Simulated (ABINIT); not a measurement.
BAs (F-43m), treated twice.

```xyz
2
Lattice="0.0000 2.3885 2.3885 2.3885 0.0000 2.3885 2.3885 2.3885 0.0000" Properties=species:S:1:pos:R:3 pbc="T T T"
B     0.0000    0.0000    0.0000
As    1.1942    1.1942    1.1942
```

The cell and positions come from the Crystallography Open Database and are kept as given unless a step says otherwise.

The first (ABINIT, G0W0 on PBE, norm-conserving files, 6×6×6 mesh, 74 bands, screening to 125.2 eV, Godby-Needs plasmon pole) moved the gap on the mesh from 1.29 eV to 1.80 eV.

What gap does the second give (ABINIT, G0W0 on PBE, norm-conserving files, 6×6×6 mesh, 162 bands, screening to 225.3 eV, Godby-Needs plasmon pole)?

1.91 eV, that is +0.11 eV from the first. More bands and a higher cutoff deepen the correlation part, unequally for the two edges.

A denser mesh or path gives a starting gap of 1.21 eV: the GW mesh misses a band edge, so its gaps are not the fundamental one.

The many-body steps are scalar-relativistic: spin-orbit coupling is not in them.

Measured cost of this study's runs, whether or not they are used above (ABINIT, PBE, BAs, 2 atoms, cutoff 44 Ha), all on 4 MPI ranks of Arm Neoverse V1, shared host:

| run | k-mesh | bands | screening cutoff | frequencies | wall time |
| --- | --- | --- | --- | --- | --- |
| SCF | 8×8×8 | – | – | – | 16 s |
| states at fixed density | 6×6×6 | 516 | – | – | 62 s |
| screening | 6×6×6 | 74 | 4.6 Ha | plasmon pole | 54 s |
| G0W0 self-energy | 6×6×6 | 74 | 4.6 Ha | plasmon pole | 8.4 s |
| screening | 6×6×6 | 162 | 8.3 Ha | plasmon pole | 4.2 min |
| G0W0 self-energy | 6×6×6 | 162 | 8.3 Ha | plasmon pole | 46 s |

Each time is that of one step. Some steps read the files of earlier runs, which need not all be listed here.

[Paths, hosts, dates, memory and timing lines, banners, echoed tables and standing remarks are left out of the program output.]

[Logs are printed without paths, hosts, clocks, repeated set-up lines and the standing remarks that a program may print on its own settings, such as how far it seeks lower states.]

[Runs of the session that timed out or met a known fault of the program may be left out.]

[Hosts, paths, dates, database ids (printed as entryN), source tags and the programs' standing remarks are cut or masked in the printed files.]

[G0W0 gaps are taken among the corrected bands and points alone; a level outside them can change the order at an edge.]

[Where the unnamed code stands beside ABINIT at settings called matched, ABINIT's density can come from a denser mesh and the files from another edition; pairs whose starting gaps differed by over 0.03 eV were left out, so agreement reads better than it is.]
